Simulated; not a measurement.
# TlSe (Pm-3m): following an unstable mode

Wanted: the energy along a soft mode of TlSe (Pm-3m) and the structure at the end.

Method: DFT PBEsol, scalar-relativistic, plane waves, PAW; PAW set soft_1.

This is a report of a sequence of runs, with most program output left out.

## Step 1: The starting structure

It takes space group Pm-3m (No. 221, cubic). The conventional cell has a = 3.652 Å, b = 3.652 Å, c = 3.652 Å, α = 90.00°, β = 90.00°, γ = 90.00°. Nearest to Tl lie 8 Se at 3.16 Å. Nearest to Se lie 8 Tl at 3.16 Å. Farther neighbours and most contacts between anions are not listed.

## Step 2: The dispersion

The cell comes from relaxations at this level that are not shown. Stability and thermal properties need the whole zone. Linear response on a 4×4×4 q mesh gives force constants as far as a supercell of that size would.

input.yaml reads:

```yaml
crystal:
  lattice:
    - [3.6518677249, 0.0, 0.0]
    - [0.0, 3.6518677249, 0.0]
    - [0.0, 0.0, 3.6518677249]
  atoms:
    - { symbol: Tl, position: [0.5, 0.5, 0.5] }
    - { symbol: Se, position: [0.0, 0.0, 0.0] }
kpoints:
  mp_grid: { grid: [12, 12, 12] }
hamiltonian:
  xc: pbesol
  pseudopotentials: { kind: paw, paw: { folder: soft_1 }, xc_functional: pbe }
scf:
  occupations: { method: methfessel_paxton, width: 0.2 }
output:
  eigenvalues: true
phonons:
  method: dfpt
  qmesh: [4, 4, 4]
  temperatures: { t_max: 1000, t_step: 50 }
  qpath:
    path:
      - [[0.0, 0.0, 0.0], [0.0, 0.5, 0.0], [0.5, 0.5, 0.0], [0.0, 0.0, 0.0], [0.5, 0.5, 0.5], [0.0, 0.5, 0.0]]
      - [[0.5, 0.5, 0.5], [0.5, 0.5, 0.0]]
    npoints: 10
```

On the command line:

```bash
$ dft run input.yaml --threads 4 --pin off --max-ram 10240MiB --backend cpu --events-out ev --progress --plain --runs-dir out
```

Elapsed: 7.8 min, on 4 threads of Arm Neoverse V1, shared host; peak memory 2.2 GiB.

This step gave:

| Item | Value |
| --- | --- |
| volume per atom | 24.35 Å³ |
| gap on the k-mesh | 0 eV |
| sum-rule residual before enforcement | 1.85e-5 eV/Å² |
| lowest frequency on the path | -94.77 cm⁻¹ |
| point group | m-3m |
| highest frequency on the path or at a solved wavevector | 114.2 cm⁻¹ |
| highest optical mode at the zone centre (no LO-TO term) | 48.01 cm⁻¹ |
| lowest optical zone-centre mode | 48.01 cm⁻¹ |
| lowest mode on the q mesh (acoustic modes at Γ apart) | -94.77 cm⁻¹ |

Frequencies (cm⁻¹) solved at each irreducible wavevector; negative means imaginary. Frequencies by wavevector, by row:

```tsv
q in reciprocal lattice units	star	mode 1	mode 2	mode 3	mode 4	mode 5	mode 6
0 0 0	1	0	0	0	48	48	48
0 0 0.25	6	-26.4	-26.4	27.4	27.4	54.2	76.4
0 0 -0.5	3	-7.8	-7.8	30.6	30.6	75.5	81.5
0 0.25 0.25	12	-63.7	25.5	38	55.6	67.3	88
0 0.25 -0.5	12	-69.2	26.4	40.5	60.5	82.9	94.4
0 -0.5 -0.5	3	-94.8	18.8	51.8	51.8	114.2	114.2
0.25 0.25 0.25	8	44	44	44.7	61.2	80.2	80.2
0.25 0.25 -0.5	12	39.9	50.8	55.4	67.1	73.2	96.2
0.25 -0.5 -0.5	6	48.9	56.2	56.2	62.6	101.8	101.8
-0.5 -0.5 -0.5	1	62.7	62.7	62.7	87	87	87
```

Interpolated from a 4×4×4 q mesh. Phonon branches along the path, in cm⁻¹:

```tsv
point	branch 1	branch 2	branch 3	branch 4	branch 5	branch 6
Γ	0	0	0	48	48	48
halfway	-26	-26	27	27	54	76
X	-8	-8	31	31	76	82
halfway	-69	26	40	60	83	94
M	-95	19	52	52	114	114
halfway	-64	26	38	56	67	88
Γ	0	0	0	48	48	48
halfway	44	44	45	61	80	80
R	63	63	63	87	87	87
halfway	40	51	55	67	73	96
X	-8	-8	31	31	76	82
jump to R	63	63	63	87	87	87
halfway	49	56	56	63	102	102
M	-95	19	52	52	114	114
```

Symmetry leaves 10 wavevectors to solve. The lowest mode among them, the acoustic zeros apart, lies at q = (0, -0.5, -0.5) and is imaginary, 94.8i cm⁻¹, so the energy falls along it.

## Step 3: The mode frozen in, largest atomic shift 0 Å

The mode followed lies at q = (0, 0.25, -0.5) with frequency 69.2i cm⁻¹, one of the unstable modes though not the softest. At small amplitude the distorted cell has space group no. 67 by a symmetry search on the positions. The undistorted cell that holds it gives the zero of energy on the same k mesh.

System of this step: TlSe. It takes space group Pm-3m (No. 221, cubic). The conventional cell has a = 3.652 Å, b = 3.652 Å, c = 3.652 Å, α = 90.00°, β = 90.00°, γ = 90.00°. Tl has 8 Se at 3.16 Å nearest. Nearest to Se lie 8 Tl at 3.16 Å. Farther neighbours and most contacts between anions are not listed.

input.yaml, the sections that differ from step 2:

```yaml
crystal:
  lattice:
    - [-3.6518677249, 0.0, 0.0]
    - [0.0, 0.0, -7.3037354498]
    - [0.0, -7.3037354498, -3.6518677249]
  atoms:
    - { symbol: Tl, position: [0.5, 0.625, 0.25] }
    - { symbol: Tl, position: [0.5, 0.125, 0.25] }
    - { symbol: Tl, position: [0.5, 0.375, 0.75] }
    - { symbol: Tl, position: [0.5, 0.875, 0.75] }
    - { symbol: Se, position: [1.0, 0.25, 0.5] }
    - { symbol: Se, position: [1.0, 0.75, 0.5] }
    - { symbol: Se, position: [1.0, 0.0, 1.0] }
    - { symbol: Se, position: [1.0, 0.5, 1.0] }
kpoints:
  mp_grid: { grid: [10, 6, 6] }
output:
  forces: true
  stress: true
  eigenvalues: true
# hamiltonian, scf: as in step 2
# phonons: removed
```

It took 19 s on 4 threads; peak memory 1.1 GiB; 74 s of CPU time.

This step gave:

| Quantity | Value |
| --- | --- |
| pressure | 0.1117 GPa |
| energy from the undistorted cell | 0 meV/atom |

The run ends at a pressure of 0.11 GPa.

## Step 4: The mode frozen in, largest atomic shift 0.45 Å

The atoms are moved along the unstable eigenvector, the largest shift by 0.45 Å, with the cell fixed.

Edit input.yaml of step 3 so:

```diff
@@ -10,4 +10,4 @@
     - { symbol: Tl, position: [0.5, 0.875, 0.75] }
-    - { symbol: Se, position: [1.0, 0.25, 0.5] }
-    - { symbol: Se, position: [1.0, 0.75, 0.5] }
+    - { symbol: Se, position: [1.1232246165, 0.25, 0.5] }
+    - { symbol: Se, position: [0.8767753835, 0.75, 0.5] }
     - { symbol: Se, position: [1.0, 0.0, 1.0] }
```

Run time: 23 s. Hardware: 4 threads; peak memory 1.1 GiB.

Numbers from this step:

| Item | Value |
| --- | --- |
| pressure | 0.9025 GPa |
| energy from the undistorted cell | -11.97 meV/atom |

The energy, extrapolated to zero smearing, is -11.97 meV/atom against the undistorted cell.

The run ends at a pressure of 0.90 GPa, with forces up to 0.33 eV/Å.

## Step 5: Energy along the mode, all amplitudes (two of the runs are shown above)

An imaginary frequency means negative curvature, so the energy should fall and then rise again as anharmonic terms take over.

Numbers from this step:

```
depth at the lowest point sampled  : 11.97 meV/atom
largest atomic shift at that point : 0.45 Å
```

The energy from the parent by largest atomic shift:

```tsv
largest atomic shift (Å)	energy from the parent (meV/atom)
0.000	0
0.040	-0.233
0.080	-0.921
0.140	-2.74
0.220	-6.20
0.320	-10.3
0.450	-12.0
0.600	-4.75
```

Displacement at unit largest shift by atom:

```tsv
atom	x (Å)	y (Å)	z (Å)	size
Tl1	0.00	0.00	0.00	0.00
Tl2	0.00	0.00	0.00	0.00
Tl3	0.00	0.00	0.00	0.00
Tl4	0.00	0.00	0.00	0.00
Se5	-1.00	0.00	0.00	1.00
Se6	1.00	0.00	0.00	1.00
Se7	0.00	0.00	0.00	0.00
Se8	0.00	0.00	0.00	0.00
```

The lowest of the steps tried is at 0.45 Å, 12.0 meV/atom below the parent; the bottom of the well need not coincide with a step.

## Step 6: Relaxing from the distorted cell

Starting from the lowest point found, all atoms and the cell are let go, so that strain and other modes of the same symmetry can join in.

Edit input.yaml of step 4 so:

```diff
@@ -25 +25,6 @@
   eigenvalues: true
+relax:
+  adjacent_minimum: "off"
+  f_tol: 0.002
+  max_steps: 120
+  cell: { stress_tol: 0.03 }
```

The job ended after 2.6 min (4 threads; peak memory 1.1 GiB).

The steps of the relaxation:

```tsv
step	energy less that of the first step (eV)	largest force component (eV/Å)	pressure (GPa)	volume (Å³)
1	0.0000	0.3323	0.90	194.81
2	-0.0529	0.2527	-0.27	199.45
3	-0.0805	0.1221	-0.09	198.96
4	-0.0914	0.0534	-0.06	200.05
5	-0.0935	0.0045	0.00	200.64
6	-0.0939	0.0009	0.01	200.61
7*	-0.0945	0.0009	0.01	200.61
```

Relaxation steps marked * repeat the geometry before them on a plane-wave basis chosen anew for their cell, so energy and pressure can jump there.

Forces are held to the 8 operations that the run works with; a distortion that breaks them can't arise in this run.

```tsv
conventional cell, symmetrised	before	after	change
a (Å)	7.304	7.260	-0.6 %
b (Å)	14.607	14.598	-0.1 %
c (Å)	3.652	3.786	+3.7 %
volume (Å³/atom)	24.35	25.08	+3.0 %
```

The atoms that moved most (Å, as changes of fractional coordinates times the final cell):

```tsv
atom	dx	dy	dz	length
Se6	0.162	0.000	0.000	0.162
Se5	-0.162	0.000	0.000	0.162
Tl3	0.000	-0.087	0.000	0.087
Tl4	0.000	-0.087	0.000	0.087
Tl1	0.000	0.087	0.000	0.087
Tl2	0.000	0.087	0.000	0.087
```

Numbers from this step:

| Property | Result |
| --- | --- |
| pressure | 0.01480 GPa |
| volume per atom | 25.08 Å³ |

The distorted start has space group Cmme; the relaxation ends in Cmme.

## Step 7: The new phase in its own primitive cell

The relaxed structure is symmetrised, reduced to its primitive cell and relaxed tightly, as its phonons need.

input.yaml, the sections that differ from step 6:

```yaml
crystal:
  lattice:
    - [3.6301552707, -7.2991481773, 0.0]
    - [3.6301552707, 7.2991481773, 0.0]
    - [0.0, 0.0, 3.7856050422]
  atoms:
    - { symbol: Tl, position: [0.8690200521, 0.6309799479, 0.5] }
    - { symbol: Tl, position: [0.3690200521, 0.1309799479, 0.5] }
    - { symbol: Tl, position: [0.1309799479, 0.3690200521, 0.5] }
    - { symbol: Tl, position: [0.6309799479, 0.8690200521, 0.5] }
    - { symbol: Se, position: [0.75, 0.25, 0.8338689971] }
    - { symbol: Se, position: [0.25, 0.75, 0.1661310029] }
    - { symbol: Se, position: [0.0, 0.0, 0.0] }
    - { symbol: Se, position: [0.5, 0.5, 0.0] }
kpoints:
  mp_grid: { grid: [6, 6, 10] }
relax:
  adjacent_minimum: "off"
  f_tol: 0.001
  max_steps: 60
  cell: { stress_tol: 0.01 }
# hamiltonian, scf, output: as in step 6
```

Elapsed: 94 s, on 4 threads; peak memory 1.2 GiB.

Little changed from the start: no atom moved by 0.005 Å and no cell edge by 0.1 %.

Numbers from this step:

```
pressure : -1.96e-4 GPa
```

The largest force component left is 0.094 meV/Å and the pressure is 0.000 GPa, within the tolerances set. The cell now holds 25.08 Å³/atom.

## Step 8: Modes of the new phase, k-mesh 6×6×10

A relaxed structure may still be a saddle point, so its zone-centre modes are computed. No field response is asked, since the mesh shows no gap.

input.yaml, the sections that differ from step 7:

```yaml
crystal:
  lattice:
    - [3.631208805, -7.3011951445, 0.0]
    - [3.631208805, 7.3011951445, 0.0]
    - [0.0, 0.0, 3.7843765609]
  atoms:
    - { symbol: Tl, position: [0.8690282019, 0.6309717981, 0.5] }
    - { symbol: Tl, position: [0.3690282019, 0.1309717981, 0.5] }
    - { symbol: Tl, position: [0.1309717981, 0.3690282019, 0.5] }
    - { symbol: Tl, position: [0.6309717981, 0.8690282019, 0.5] }
    - { symbol: Se, position: [0.75, 0.25, 0.8337932827] }
    - { symbol: Se, position: [0.25, 0.75, 0.1662067173] }
    - { symbol: Se, position: [0.0, 0.0, 0.0] }
    - { symbol: Se, position: [0.5, 0.5, 0.0] }
output:
  eigenvalues: true
phonons:
  method: dfpt
# kpoints, hamiltonian, scf: as in step 7
# relax: removed
```

Elapsed: 22 min, on 4 threads; peak memory 6.2 GiB.

Numbers from this step:

```yaml
sum_rule_residual_before_enforcement: 1.13e-4 eV/Å²
point_group: mmm
highest_optical_mode_at_the_zone_centre_no_lo_to_term: 122.1 cm⁻¹
lowest_optical_zone_centre_mode: -70.07 cm⁻¹
```

Patterns of degenerate modes are one choice out of their space. Modes at Γ, with each element's share of the kinetic energy (negative means imaginary):

```tsv
mode	frequency (cm⁻¹)	symmetry	Tl %	Se %
1	-70.1	B2u	0	100
2	0.0	acoustic	72	28
3	0.0	acoustic	72	28
4	0.0	acoustic	72	28
5	4.0	B1g	100	0
6	7.2	B3u	91	9
7	14.1	B3g	94	6
8	31.3	B2g	75	25
9	37.4	not assigned	21	79
10	37.4	not assigned	10	90
11	48.3	B1u	40	60
12	50.6	Au	84	16
13	51.3	B1g	100	0
14	57.6	Ag	32	68
15	64.3	B2u	19	81
16	68.9	B3g	82	18
17	75.6	B1u	6	94
18	86.2	B2g	25	75
19	88.5	B3u	27	73
20	90.2	B2u	9	91
21	94.5	B1u	61	39
22	104.9	Au	16	84
23	108.7	Ag	68	32
24	122.1	B3g	24	76
```

Displacements in mode 1 (-70.1 cm⁻¹), the largest set to 1:
```
Tl1  0.00  0.01  0.00
Tl2  0.00  0.01  0.00
Tl3  0.00  0.01  0.00
Tl4  0.00  0.01  0.00
Se5  0.00  0.27  0.00
Se6  0.00  0.27  0.00
Se7  0.00 -0.31 -1.00
Se8  0.00 -0.31  1.00
```

Displacements in mode 10 (37.4 cm⁻¹), the largest set to 1:
```
Tl1 -0.15  0.00 -0.03
Tl2 -0.15  0.00  0.03
Tl3 -0.15  0.00 -0.03
Tl4 -0.15  0.00  0.03
Se5 -0.25  0.00  0.00
Se6 -0.25  0.00  0.00
Se7  1.00  0.00  0.00
Se8  1.00  0.00  0.00
```

Before it was imposed, the acoustic sum rule was missed by 1.1e-4 eV/Å². Small misses are needed for a sound result but don't prove that mesh and cutoff are converged. The lowest optical mode is imaginary, 70.1i cm⁻¹, so the energy falls along it.

## Step 9: The phases reached

The phases reached along the modes that were followed are set side by side.

Energies are those of the first relaxation, on the mesh of the frozen mode; space group, volume and gap are those of the last relaxation. Phases, by row:

```tsv
mode frozen in	space group	energy from parent (meV/atom)	volume (Å³/atom)	gap on mesh (eV)	lowest zone-centre optical mode (cm⁻¹)	largest shift (Å)
parent	Pm-3m	0	24.35	0	–	–
q = (0, -0.5, -0.5), 95i cm⁻¹	P4/nmm	-71.39	26.05	0	35.9	0.588
q = (0, 0.25, -0.5), 69i cm⁻¹	Cmme	-23.83	25.08	0	-70.1	0.629
```

## Step 10: Summary of results

```
unstable mode of the parent                                                      : q = (0, 0.25, -0.5), 69i cm⁻¹
depth at the lowest point sampled                                                : 12.0 meV/atom
largest atomic shift at that point                                               : 0.45 Å
space group reached (within 0.01 Å)                                              : Cmme
energy gained over the parent (first relaxation, on the mesh of the frozen mode) : 23.8 meV/atom
volume per atom, phase reached                                                   : 25.1 Å³
lowest optical zone-centre mode, phase reached                                   : -70.1 cm⁻¹
highest optical mode at the zone centre (no LO-TO term), phase reached           : 122 cm⁻¹
```

Along this mode the structure falls into Cmme, 23.8 meV/atom below the parent. At the parent's cell the well is 11.97 meV/atom deep on the steps tried, with its lowest point at a shift of 0.45 Å. Relaxing atoms and cell changes the gain by +11.87 meV/atom against the lowest step (energies at zero smearing). The new phase still has an imaginary mode at the zone centre of its cell, so it is a saddle point on the way to a lower structure. Of the 2 patterns followed to their end from this parent, this one ends 47.6 meV/atom above the lowest, P4/nmm. Each path keeps the symmetry of its pattern, so a lower phase may lie along a pattern not tried. With no gap, or one that is small against the smearing, the frequencies hang on the k mesh and the smearing, most of all near Kohn anomalies. The phonon runs are without spin polarisation, although the cell has an odd electron count. Spin-orbit coupling is left out, which can matter for the heavy elements here. The PAW files were made for PBE and serve the other functionals too. A phonon run warned that its eigensolver left some bands unconverged in a pass.

[Logs are printed without paths, hosts, clocks, repeated set-up lines and the standing remarks that a program may print on its own settings, such as how far it seeks lower states.]

[Hosts, paths, dates, database ids (printed as entryN), source tags and the programs' standing remarks are cut or masked in the printed files.]
